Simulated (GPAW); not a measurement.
# K2S: what the settings do to the optical spectrum, part 2 of 2

Aim: to see which settings the spectrum of K2S depends on, and what each costs.

GPAW 26.7.0; DFT, PBE, plane-wave PAW (GPAW data sets), scalar-relativistic, RPA, optical limit.

So far. Step 6 (Scissors of 0.8 eV): ε∞ goes from 2.83 to 2.65, the main peak goes from 5.60 to 6.41 eV and the centre of weight of the strongest loss peak goes from 10.1 to 11.0 eV, at about the same cost with the bands' step included (this step alone took 19 s, against 19 s). Step 7 (Scissors of 1.2 eV): ε∞ goes from 2.83 to 2.57 and the main peak goes from 5.60 to 6.80 eV, at about the same cost with the bands' step included (this step alone took 19 s, against 19 s).

**8. Scissors of 1.6 eV (continued)**

The Im ε has structure finer than the step of the table below, so its rows give means over 0.5 eV, whole bins alone (the curve runs from 0 to 14.0 eV). Peaks (eV: height): base run 4.29: 2.41, 5.61: 2.80, 8.64: 2.60, 11.94: 0.796; scissors of 1.6 eV 5.92: 2.45, 7.21: 2.82, 10.24: 2.63, 13.51: 0.815.

The runs together. Table of Im ε by photon energy; means over each step:

| photon energy (eV) | base run | scissors of 1.6 eV |
| --- | --- | --- |
| 0.5 | 0.00925 | 0.00370 |
| 1.0 | 0.0205 | 0.00770 |
| 1.5 | 0.0374 | 0.0124 |
| 2.0 | 0.0742 | 0.0184 |
| 2.5 | 0.249 | 0.0269 |
| 3.0 | 0.813 | 0.0408 |
| 3.5 | 1.18 | 0.0699 |
| 4.0 | 1.89 | 0.203 |
| 4.5 | 1.86 | 0.719 |
| 5.0 | 0.860 | 1.04 |
| 5.5 | 2.40 | 1.80 |
| 6.0 | 2.42 | 2.13 |
| 6.5 | 2.25 | 0.863 |
| 7.0 | 1.45 | 2.12 |
| 7.5 | 1.41 | 2.50 |
| 8.0 | 1.55 | 2.38 |
| 8.5 | 2.17 | 1.63 |
| 9.0 | 2.39 | 1.41 |
| 9.5 | 1.44 | 1.54 |
| 10.0 | 0.768 | 2.02 |
| 10.5 | 0.411 | 2.54 |
| 11.0 | 0.323 | 1.68 |
| 11.5 | 0.574 | 0.907 |
| 12.0 | 0.724 | 0.493 |
| 12.5 | 0.635 | 0.310 |
| 13.0 | 0.566 | 0.527 |
| 13.5 | 0.574 | 0.750 |

ε∞ goes from 2.83 to 2.50 and the main peak goes from 5.60 to 7.20 eV, at about the same cost with the bands' step included (this step alone took 19 s, against 19 s).

**9. Scissors of 2 eV**

A scissors shift moves all empty bands up rigidly, as a cheap stand-in for the quasiparticle correction.

Contents of df.py:

```python
from gpaw.response.df import DielectricFunction

df = DielectricFunction('full.gpw', frequencies={'type': 'nonlinear', 'domega0': 0.03, 'omega2': 8},
                        ecut=50,
                        eta=0.15,
                        nbands=84,
                        eshift=2.0,
                        txt='df.txt')
for direction in ['x']:
    df.get_dielectric_function(xc='RPA', direction=direction, filename=f'df_{direction}.csv')
```

The run is started by

```
> OMP_NUM_THREADS=1 python df.py
```

Numbers of over 12 decimals in the logs are rounded to 6 here.

Log:

```text
Using integrator: PointIntegrator
NonLinearFrequencyDescriptor(from 0.000 to 71.584 eV, 508 points)
Nonperiodic BCs:  [False False False]
Using integrator: PointIntegrator
NonLinearFrequencyDescriptor(from 0.000 to 71.584 eV, 508 points)
Nonperiodic BCs:  [False False False]

Calculating chi0 body with:
    Ground state adapter containing:
    Number of spins: 1
    Number of kpoints: 343
    Number of irreducible kpoints: 20
    Number of completely occupied states: 12
    Number of partially occupied states: 12

    Linear response parametrization:
    q_c: [0.0, 0.0, 0.0]
[...]
Calculating chi0 optical extensions with:
    Ground state adapter containing:
    Number of spins: 1
    Number of kpoints: 343
    Number of irreducible kpoints: 20
    Number of completely occupied states: 12
    Number of partially occupied states: 12

    Linear response parametrization:
    Number of frequency points: 508
    Planewave cutoff: 50.0
    Number of bands: 84
    Number of planewaves: 65
    Broadening (eta): 0.15
Integrating chi0 head and wings.

Symmetries of q_c:
    Direct symmetries (Uq -> q): 48
    Indirect symmetries (TUq -> q): 0
In total 48 allowed symmetries.

20 groups of equivalent kpoints. 94.169096% reduction.

Integral kind: spectral function wings
```

It took 19 s on 1 thread of Arm Neoverse V1, shared host; peak memory 0.32 GiB.

Numbers from this step:

* electronic dielectric constant ε∞, mean over x, y and z (by symmetry where fewer were run): 2.441
* main peak of Im epsilon, first axis: 7.604 eV

The runs together. Table of Im ε by photon energy; read off at these points:

| photon energy (eV) | base run | scissors of 2 eV |
| --- | --- | --- |
| 0.000 | 0 | 0 |
| 0.250 | 0.00448 | 0.00153 |
| 0.500 | 0.00918 | 0.00308 |
| 0.750 | 0.0143 | 0.00469 |
| 1.000 | 0.0203 | 0.00638 |
| 1.250 | 0.0275 | 0.00818 |
| 1.500 | 0.0368 | 0.0101 |
| 1.750 | 0.0499 | 0.0123 |
| 2.000 | 0.0708 | 0.0148 |
| 2.250 | 0.113 | 0.0176 |
| 2.500 | 0.249 | 0.0209 |
| 2.750 | 0.397 | 0.0249 |
| 3.000 | 0.989 | 0.0299 |
| 3.058 | 1.05 | 0.0313 |
| 3.250 | 0.812 | 0.0363 |
| 3.500 | 1.16 | 0.0450 |
| 3.750 | 1.82 | 0.0576 |
| 4.000 | 1.68 | 0.0782 |
| 4.250 | 2.38 | 0.120 |
| 4.290 | 2.41 | 0.132 |
| 4.500 | 2.02 | 0.257 |
| 4.750 | 0.910 | 0.407 |
| 5.000 | 0.722 | 1.00 |
| 5.250 | 1.41 | 0.831 |
| 5.500 | 2.62 | 1.17 |
| 5.615 | 2.80 | 1.41 |
| 5.750 | 2.58 | 1.83 |
| 6.000 | 2.38 | 1.72 |
| 6.250 | 2.42 | 2.40 |
| 6.500 | 2.29 | 2.07 |
| 6.750 | 1.90 | 0.944 |
| 7.000 | 1.34 | 0.737 |
| 7.250 | 1.34 | 1.43 |
| 7.500 | 1.43 | 2.64 |
| 7.612 | 1.47 | 2.82 |
| 7.750 | 1.45 | 2.60 |
| 8.000 | 1.56 | 2.41 |
| 8.250 | 1.67 | 2.47 |
| 8.500 | 2.22 | 2.34 |
| 8.641 | 2.60 | 2.19 |
| 8.750 | 2.47 | 1.97 |
| 9.000 | 2.55 | 1.39 |
| 9.250 | 1.93 | 1.37 |
| 9.500 | 1.37 | 1.46 |
| 9.750 | 1.08 | 1.48 |
| 10.000 | 0.719 | 1.59 |
| 10.250 | 0.608 | 1.70 |
| 10.500 | 0.381 | 2.24 |
| 10.750 | 0.288 | 2.53 |
| 10.955 | 0.275 | 2.64 |
| 11.000 | 0.298 | 2.62 |
| 11.250 | 0.443 | 2.01 |
| 11.500 | 0.561 | 1.44 |
| 11.750 | 0.727 | 1.13 |
| 11.944 | 0.796 | 0.805 |
| 12.000 | 0.758 | 0.752 |
| 12.250 | 0.641 | 0.631 |
| 12.500 | 0.634 | 0.395 |
| 12.750 | 0.590 | 0.299 |
| 13.000 | 0.557 | 0.306 |
| 13.250 | 0.587 | 0.455 |
| 13.500 | 0.565 | 0.573 |
| 13.750 | 0.590 | 0.743 |

ε∞ goes from 2.83 to 2.44 and the main peak goes from 5.60 to 7.60 eV, at about the same cost with the bands' step included (this step alone took 19 s, against 19 s).

**10. The ladder**

Times include the step that made the bands; memory is that of the last step alone.

Times are for 1 thread of Arm Neoverse V1, shared host. The runs compared:

| no. | run | electronic dielectric constant ε∞, mean over x, y and z (by symmetry where fewer were run) | main peak of Im epsilon, first axis (eV) | time | memory (GiB) |
| --- | --- | --- | --- | --- | --- |
| 1 | dielectric function, RPA | 2.832 | 5.602 | 3.1 min | 0.32 |
| 2 | scissors of 0.4 eV | 2.732 | 6.002 | 3.1 min | 0.32 |
| 3 | scissors of 0.8 eV | 2.646 | 6.406 | 3.1 min | 0.32 |
| 4 | scissors of 1.2 eV | 2.570 | 6.804 | 3.1 min | 0.32 |
| 5 | scissors of 1.6 eV | 2.502 | 7.204 | 3.1 min | 0.32 |
| 6 | scissors of 2 eV | 2.441 | 7.604 | 3.1 min | 0.32 |

**11. Summary of results**

```json
{
 "electronic dielectric constant ε∞, mean over x, y and z (by symmetry where fewer were run) (RPA)": "2.83",
 "main peak of Im epsilon, first axis": "5.60 eV",
 "centre of weight of the strongest loss peak in the window, first axis": "10.1 eV"
}
```

ε∞ moves most in “scissors of 2 eV” (-14 %), “scissors of 1.6 eV” (-12 %) and “scissors of 1.2 eV” (-9 %). On the mesh the gap is 2.40 eV and the least direct gap 2.60 eV, so on this mesh the band edges lie at different points. Across the runs of step 10 the electronic dielectric constant ε∞, mean over x, y and z (by symmetry where fewer were run) runs from 2.44 (scissors of 2 eV) to 2.83 (dielectric function, RPA). Excitons and phonon-assisted transitions are missing; PBE gaps are as a rule too small, which pulls the onset down and ε∞ up. The sum runs over mesh points, so small or evenly spaced maxima can still be ripples of the mesh.

[Machine, clock and banner lines and Python warnings are left out of the logs.]

[Logs are printed without paths, hosts, clocks, repeated set-up lines and the standing remarks that a program may print on its own settings, such as how far it seeks lower states.]

[Hosts, paths, dates, database ids (printed as entryN), source tags and the programs' standing remarks are cut or masked in the printed files.]
